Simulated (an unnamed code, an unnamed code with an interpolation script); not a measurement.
**G0W0 band structure of GeS (Pnma)**

Aim: the G0W0 bands of GeS (Pnma) along the symmetry lines, with the gap off the mesh.

Main program and level: unnamed code; PBEsol, Wannier functions and G0W0, plane waves, PAW.

**The experiments to reproduce.**

- Gap 1.78 eV: optical gap: neutral exciton X, direct transition at Gamma, polarized along armchair; exciton binding not added; photoluminescence and reflectance contrast; 5 K; bulk crystal (“Anisotropic Optical and Vibrational Properties of GeS”, 2021, pmc:8624986).

- Gap 1.778 eV: optical gap: free neutral exciton (X) energy extrapolated to 0 K, armchair polarized, from PL; temperature-dependent photoluminescence, O'Donnell fit; 0 K; bulk crystal (about 50 nm thick flake encapsulated in h-BN) (“Optical properties of orthorhombic germanium sulfide: Unveiling the Anisotropic Nature of Wannier Exciton”, 2023, arxiv:2305.00174).

Report form: the programs' logs are mostly left out.

### Step 1. The structure

Symmetry: Pnma, No. 62, orthorhombic system. Conventional cell: a = 10.481 Å, b = 3.646 Å, c = 4.299 Å, α = 90.00°, β = 90.00°, γ = 90.00°. Nearest to Ge lie 3 S at 2.44 to 2.45 Å. Nearest to S lie 3 Ge at 2.44 to 2.45 Å. Farther neighbours and most contacts between anions are not listed.

The cell and positions come from the Crystallography Open Database and are kept as given unless a step says otherwise.

### Step 2. PBEsol bands

Levels along a band path, at the cheap level, show where the edges lie and whether the meshes to come will hold them.

This step: DFT, PBEsol, plane waves, PAW; PAW set soft_1.

input.yaml reads:

```yaml
crystal:
  lattice:
    - [10.481, 0.0, 0.0]
    - [0.0, 3.646, 0.0]
    - [0.0, 0.0, 4.299]
  atoms:
    - { symbol: Ge, position: [0.1221, 0.25, 0.1277] }
    - { symbol: Ge, position: [0.3779, 0.75, 0.6277] }
    - { symbol: Ge, position: [0.6221, 0.25, 0.3723] }
    - { symbol: Ge, position: [0.8779, 0.75, 0.8723] }
    - { symbol: S, position: [0.8495, 0.25, 0.5023] }
    - { symbol: S, position: [0.6505, 0.75, 0.0023] }
    - { symbol: S, position: [0.3495, 0.25, 0.9977] }
    - { symbol: S, position: [0.1505, 0.75, 0.4977] }
kpoints:
  mp_grid: { grid: [2, 4, 4] }
  band_path:
    path:
      - [[0.0, 0.0, 0.0], [0.5, 0.0, 0.0], [0.5, 0.5, 0.0], [0.0, 0.5, 0.0], [0.0, 0.0, 0.0], [0.0, 0.0, 0.5], [0.5, 0.0, 0.5], [0.5, 0.5, 0.5], [0.0, 0.5, 0.5], [0.0, 0.0, 0.5]]
      - [[0.5, 0.0, 0.0], [0.5, 0.0, 0.5]]
      - [[0.0, 0.5, 0.0], [0.0, 0.5, 0.5]]
      - [[0.5, 0.5, 0.0], [0.5, 0.5, 0.5]]
    npoints: 10
hamiltonian:
  xc: pbesol
  pseudopotentials: { kind: paw, paw: { folder: soft_1 }, xc_functional: pbe }
scf:
  occupations: { method: fermi_dirac, width: 0.02 }
  n_extra_bands: 87
output:
  eigenvalues: true
  fatbands: true
  write_density: true
  write_potential: true
  elf: true
  volumetric_format: npy
```

Launch:

```sh
$ dft run input.yaml --threads 3 --pin off --max-ram 92160MiB --backend cuda --events-out ev --progress --plain --runs-dir out --devices 1 --max-vram 13GiB
```

Run time: 18 s. Hardware: 1 × NVIDIA H100 80GB HBM3 (shared by 6 runs) with 3 threads of AMD EPYC 7R13 (Zen 3), shared host; peak memory 1.1 GiB; 44 s of CPU time.

This step gave:

| Property | Result |
| --- | --- |
| filled bands | 40 |
| gap | 1.047 eV |
| valence top at | k = (0.000, 0.000, 0.300) |
| conduction bottom at | Γ |
| least direct gap | 1.050 eV |

The gap is indirect, with the least direct gap 0.003 eV higher.

The electronic bands at the labelled points (eV, zero at the top of the highest nominally filled band):

```csv
point,band 37,band 38,band 39,band 40,band 41,band 42,band 43,band 44
Γ,-1.66,-0.86,-0.85,0.00,1.05,2.48,2.68,2.98
halfway,-1.72,-1.46,-0.69,-0.10,1.71,2.37,2.51,2.88
X,-1.90,-1.90,-0.37,-0.37,2.31,2.31,2.56,2.56
halfway,-1.74,-1.74,-0.45,-0.45,1.79,1.79,2.87,2.87
S,-1.51,-1.51,-1.51,-1.51,1.76,1.76,1.76,1.76
halfway,-1.50,-1.50,-1.32,-1.32,1.59,1.59,1.64,1.64
Y,-1.46,-1.46,-1.13,-1.13,1.47,1.47,1.52,1.52
halfway,-1.87,-0.80,-0.61,-0.34,1.46,1.50,2.28,2.93
Γ,-1.66,-0.86,-0.85,0.00,1.05,2.48,2.68,2.98
halfway,-1.64,-1.05,-0.26,-0.09,1.44,1.81,2.39,2.72
Z,-0.98,-0.98,-0.20,-0.20,1.66,1.66,2.55,2.55
halfway,-0.83,-0.83,-0.21,-0.21,1.64,1.64,2.45,2.45
U,-0.74,-0.74,-0.23,-0.23,1.64,1.64,2.39,2.39
halfway,-1.51,-1.51,-1.18,-1.18,2.95,2.95,3.61,3.61
R,-1.45,-1.45,-1.45,-1.45,2.76,2.76,2.76,2.76
halfway,-1.89,-1.89,-1.33,-1.33,2.86,2.86,3.07,3.07
T,-2.20,-2.20,-1.40,-1.40,3.09,3.09,3.28,3.28
halfway,-1.53,-1.53,-0.68,-0.68,2.01,2.01,3.53,3.53
Z,-0.98,-0.98,-0.20,-0.20,1.66,1.66,2.55,2.55
jump to X,-1.90,-1.90,-0.37,-0.37,2.31,2.31,2.56,2.56
halfway,-1.19,-1.19,-0.64,-0.64,2.18,2.18,2.61,2.61
U,-0.74,-0.74,-0.23,-0.23,1.64,1.64,2.39,2.39
jump to Y,-1.46,-1.46,-1.13,-1.13,1.47,1.47,1.52,1.52
halfway,-2.13,-2.13,-0.89,-0.89,1.63,1.63,3.04,3.04
T,-2.20,-2.20,-1.40,-1.40,3.09,3.09,3.28,3.28
jump to S,-1.51,-1.51,-1.51,-1.51,1.76,1.76,1.76,1.76
```

ELF in the ac plane at fractional y = 0.250, with atoms of Ge and S within 0.2 Å of it. It is the smooth field of the valence electrons, not physical close to the nuclei.

Ten even steps from '0' (0.03) to '9' (0.90), each cell a mean:
```
58765458841587200000000000001
15664226888874100000001233100
00110002577641001110014677530
00000000133210036653247888862
00000000000000278765468712785
10011100000001477433479601896
01222210001001475352358968994
24433321356631255222336899962
45422335799984134433212466421
66453347976997212222100011002
77533458820498300111000000002
```
Columns run along a (10.5 Å), rows up along c (4.3 Å). Atoms in or near the plane, at fractional coordinates: Ge at (0.12, 0.13), Ge at (0.62, 0.37), S at (0.85, 0.50), S at (0.35, 0.00).

Valence density in the ac plane at fractional y = 0.250, with atoms of Ge and S within 0.2 Å of it. It is the smooth field of the valence electrons, not physical close to the nuclei.

Ten steps, logarithmic in the rise over the least value, from '_' (0 e/Å³) to '@' (35 e/Å³), each cell a mean:
```
__....::........::::::::::..______________________________
______________....::::::..________________________________
__________________......______________________........____
____________________________________________..::::::::..__
________________________________....::......::::::::::..__
______________________________..::++**==::..::--..::::::__
______________________________..--%%@@##::..::::::--::..__
__....::::..__________________..--##%%++::......::::..____
__..++%%##--......::::....______..::::::..________________
__::**@@@@==....::::::--::..________..____________________
__..==**++::..::::::..::::..______________________________
```
Columns run along a (10.5 Å), rows up along c (4.3 Å). Atoms in or near the plane, at fractional coordinates: Ge at (0.12, 0.13), Ge at (0.62, 0.37), S at (0.85, 0.50), S at (0.35, 0.00).

### Step 3. Wannier functions (Ge:4s Ge:4p S:3p) on 4×8×8

Localised functions give a small Hamiltonian that interpolates between mesh points at no cost.

This step: maximally localised Wannier functions, PBEsol, plane waves, PAW; PAW set soft_1.

input.yaml, the sections that differ from step 2:

```yaml
kpoints:
  mp_grid: { grid: [2, 4, 4] }
scf:
  occupations: { method: fixed }
  n_extra_bands: 87
output:
  wannier:
    kmesh: [4, 8, 8]
    projections:
      - { species: Ge, l: s, shell: 4 }
      - { species: Ge, l: p, shell: 4 }
      - { species: S, l: p, shell: 3 }
    minimise: true
    write_hr: true
    seedname: w
    conv_tol: 1.0e-06
    max_iter: 20000
    stability_check: false
    disentanglement:
      window: [-1.64, 15.73]
      frozen_window: [-1.64, 11.2]
      conv_tol: 1.0e-08
# crystal, hamiltonian: as in step 2
```

Run time: 29 s. Hardware: 1 × NVIDIA H100 80GB HBM3 (shared by 6 runs) with 3 threads; peak memory 1.4 GiB; 43 s of CPU time.

Numbers from this step:

- gauge-invariant spread: 58.66 Å²
- diagonal spread: 0.2406 Å²
- off-diagonal spread: 8.808 Å²
- total spread: 67.71 Å²
- least projectability: 0.2500
- localisation steps: 680
- disentanglement steps: 86
- r.m.s. interpolation error: 0.002602 eV
- r.m.s. error near the gap: 0.003759 eV

Near the gap the model misses directly solved bands by 3.8 meV r.m.s. and by 51 meV at most in the window tested. This tests the starting bands, not the corrections carried with them.

Wannier functions, by row:

```csv
function,x (Å),y (Å),z (Å),spread (Å²),nearest atom,distance (Å)
1,1.862,0.912,0.939,2.925,Ge1,0.701
2,3.379,2.735,3.088,2.925,Ge2,0.701
3,7.102,0.912,1.211,2.925,Ge3,0.701
4,8.619,2.734,3.36,2.925,Ge4,0.701
5,1.336,0.912,-0.058,2.395,Ge1,0.609
6,0.681,0.912,0.904,2.563,Ge1,0.697
7,1.359,0.911,0.419,3.415,Ge1,0.152
8,3.904,2.735,2.092,2.395,Ge2,0.609
9,4.56,2.735,3.054,2.563,Ge2,0.697
10,3.881,2.734,2.569,3.415,Ge2,0.152
11,6.577,0.912,2.207,2.395,Ge3,0.609
12,5.921,0.912,1.245,2.563,Ge3,0.697
13,6.6,0.911,1.73,3.415,Ge3,0.152
14,9.145,2.734,4.357,2.395,Ge4,0.609
15,9.8,2.734,3.395,2.563,Ge4,0.697
16,9.122,2.735,3.88,3.415,Ge4,0.152
17,8.883,0.912,2.081,1.854,S5,0.081
18,9.007,0.912,2.224,1.923,S5,0.122
19,8.867,0.911,2.107,1.852,S5,0.064
20,6.838,2.734,-0.069,1.854,S6,0.081
21,6.714,2.734,0.075,1.923,S6,0.122
22,6.854,2.735,-0.043,1.852,S6,0.064
23,3.643,0.912,4.368,1.854,S7,0.081
24,3.767,0.912,4.224,1.923,S7,0.122
25,3.627,0.911,4.342,1.852,S7,0.064
26,1.598,2.735,2.218,1.854,S8,0.081
27,1.474,2.735,2.075,1.923,S8,0.122
28,1.614,2.734,2.192,1.852,S8,0.064
```

Frozen up to 3.75 eV; above it the model need not follow the bands. The electronic bands at the labelled points (eV, zero at the valence-band top):

(Unchanged from step 2.)

The same for Kohn-Sham, solved directly:

```csv
point,band 37,band 38,band 39,band 40,band 41,band 42,band 43,band 44
Γ,-1.66,-0.86,-0.85,0.00,1.05,2.48,2.68,2.98
X,-1.90,-1.90,-0.37,-0.37,2.31,2.31,2.56,2.56
S,-1.51,-1.51,-1.51,-1.51,1.76,1.76,1.76,1.76
Y,-1.46,-1.46,-1.13,-1.13,1.47,1.47,1.52,1.52
Γ,-1.66,-0.86,-0.85,0.00,1.05,2.48,2.68,2.98
Z,-0.98,-0.98,-0.20,-0.20,1.66,1.66,2.55,2.55
U,-0.74,-0.74,-0.23,-0.23,1.64,1.64,2.39,2.39
R,-1.45,-1.45,-1.45,-1.45,2.76,2.76,2.76,2.76
T,-2.20,-2.20,-1.40,-1.40,3.09,3.09,3.28,3.28
Z,-0.98,-0.98,-0.20,-0.20,1.66,1.66,2.55,2.55
X,-1.90,-1.90,-0.37,-0.37,2.31,2.31,2.56,2.56
U,-0.74,-0.74,-0.23,-0.23,1.64,1.64,2.39,2.39
Y,-1.46,-1.46,-1.13,-1.13,1.47,1.47,1.52,1.52
T,-2.20,-2.20,-1.40,-1.40,3.09,3.09,3.28,3.28
```

### Step 4. G0W0 at every point of the mesh: 2×4×4 mesh, 685 empty bands, screening to 150 eV, PAW set soft_1 files

Now the one-shot GW correction: screening in the RPA, then the self-energy of the levels asked for.

This step: G0W0 on PBEsol, plane waves, PAW; PAW set soft_1.

input.yaml, the sections that differ from step 3:

```yaml
scf:
  occupations: { method: fixed }
gw:
  n_empty_bands: 685
  ecut_chi: 150.0
  qp_bands: [v16, c8]
  screening: { model: contour_deformation }
# crystal, kpoints, hamiltonian: as in step 3
# output: removed
```

It took 1.8 min on 1 × NVIDIA H100 80GB HBM3 (shared by 6 runs) with 3 threads; peak memory 2.3 GiB; 3.3 min of CPU time.

This step gave:

```yaml
bands_summed: 725
rpa_eps_infinity_on_this_mesh_eigenvalues: 11.55, 12.07, 17.31
plane_waves_in_the_screening_matrix: 695
q_points_in_the_mesh: 32
g0w0_gap_on_the_mesh: 1.575 eV
k_of_the_valence_top: 0, 0, 0
k_of_the_conduction_bottom: 0, 0, 0
starting_gap_on_the_mesh: 1.050 eV
z_at_the_valence_top: 0.7467
z_at_the_conduction_bottom: 0.7732
least_direct_g0w0_gap_on_the_computed_points: 1.575 eV
```

The gap on the mesh goes from 1.05 eV to 1.57 eV, a correction of +0.52 eV. Between the two edge states, bare exchange in place of the xc potential would open the gap by 5.24 eV, and correlation takes back 4.71 eV.

### Step 5. Interpolating the corrections

A script adds the corrections, carried to the Wannier functions and back, to the PBEsol levels, along the path and on a 4×13×13 mesh.

* G0W0 gap over the zone: 1.516 eV
* conduction bottom at: Γ
* starting gap over the zone: 1.05 eV
* least direct G0W0 gap: 1.575 eV
* G0W0 gap on the mesh: 1.575 eV
* valence width, start: 8.935 eV
* valence width, G0W0: 8.954 eV
* gap by a rigid shift: 1.574 eV

Levels solved directly plus the interpolated quasiparticle correction. Limits: finite bands, cutoff and mesh; no spin-orbit coupling; coarse k mesh. Quasiparticle bands along the path, in eV, zero at the valence-band top of each set:

```csv
point,band 37,band 38,band 39,band 40,band 41,band 42
Γ,-1.80,-0.96,-0.96,-0.05,1.52,2.97
halfway,-1.86,-1.54,-0.79,-0.15,2.19,2.86
X,-2.04,-2.04,-0.44,-0.44,2.82,2.82
halfway,-1.85,-1.85,-0.53,-0.53,2.29,2.29
S,-1.60,-1.60,-1.60,-1.60,2.25,2.25
halfway,-1.61,-1.61,-1.40,-1.40,2.06,2.06
Y,-1.59,-1.59,-1.21,-1.21,1.93,1.93
halfway,-2.00,-0.92,-0.69,-0.42,1.94,2.01
Γ,-1.80,-0.96,-0.96,-0.05,1.52,2.97
halfway,-1.75,-1.12,-0.30,-0.13,1.95,2.34
Z,-1.01,-1.01,-0.18,-0.18,2.15,2.15
halfway,-0.87,-0.87,-0.19,-0.19,2.13,2.13
U,-0.80,-0.80,-0.21,-0.21,2.14,2.14
halfway,-1.59,-1.59,-1.29,-1.29,3.50,3.50
R,-1.58,-1.58,-1.58,-1.58,3.27,3.27
halfway,-2.03,-2.03,-1.46,-1.46,3.38,3.38
T,-2.33,-2.33,-1.52,-1.52,3.61,3.61
halfway,-1.63,-1.63,-0.78,-0.78,2.52,2.52
Z,-1.01,-1.01,-0.18,-0.18,2.15,2.15
jump to X,-2.04,-2.04,-0.44,-0.44,2.82,2.82
halfway,-1.25,-1.25,-0.70,-0.70,2.71,2.71
U,-0.80,-0.80,-0.21,-0.21,2.14,2.14
jump to Y,-1.59,-1.59,-1.21,-1.21,1.93,1.93
halfway,-2.25,-2.25,-1.01,-1.01,2.12,2.12
T,-2.33,-2.33,-1.52,-1.52,3.61,3.61
jump to S,-1.60,-1.60,-1.60,-1.60,2.25,2.25
```

The same for PBEsol:

```csv
point,band 37,band 38,band 39,band 40,band 41,band 42
Γ,-1.66,-0.86,-0.85,0.00,1.05,2.48
X,-1.90,-1.90,-0.37,-0.37,2.31,2.31
S,-1.51,-1.51,-1.51,-1.51,1.76,1.76
Y,-1.46,-1.46,-1.13,-1.13,1.47,1.47
Γ,-1.66,-0.86,-0.85,0.00,1.05,2.48
Z,-0.98,-0.98,-0.20,-0.20,1.66,1.66
U,-0.74,-0.74,-0.23,-0.23,1.64,1.64
R,-1.45,-1.45,-1.45,-1.45,2.76,2.76
T,-2.20,-2.20,-1.40,-1.40,3.09,3.09
Z,-0.98,-0.98,-0.20,-0.20,1.66,1.66
X,-1.90,-1.90,-0.37,-0.37,2.31,2.31
U,-0.74,-0.74,-0.23,-0.23,1.64,1.64
Y,-1.46,-1.46,-1.13,-1.13,1.47,1.47
T,-2.20,-2.20,-1.40,-1.40,3.09,3.09
```

(Continued in part 2 of 2.)

[Paths, hosts, dates, memory and timing lines, banners, echoed tables and standing remarks are left out of the program output.]

[Logs are printed without paths, hosts, clocks, repeated set-up lines and the standing remarks that a program may print on its own settings, such as how far it seeks lower states.]

[Runs of the session that timed out or met a known fault of the program may be left out.]

[Hosts, paths, dates, database ids (printed as entryN), source tags and the programs' standing remarks are cut or masked in the printed files.]
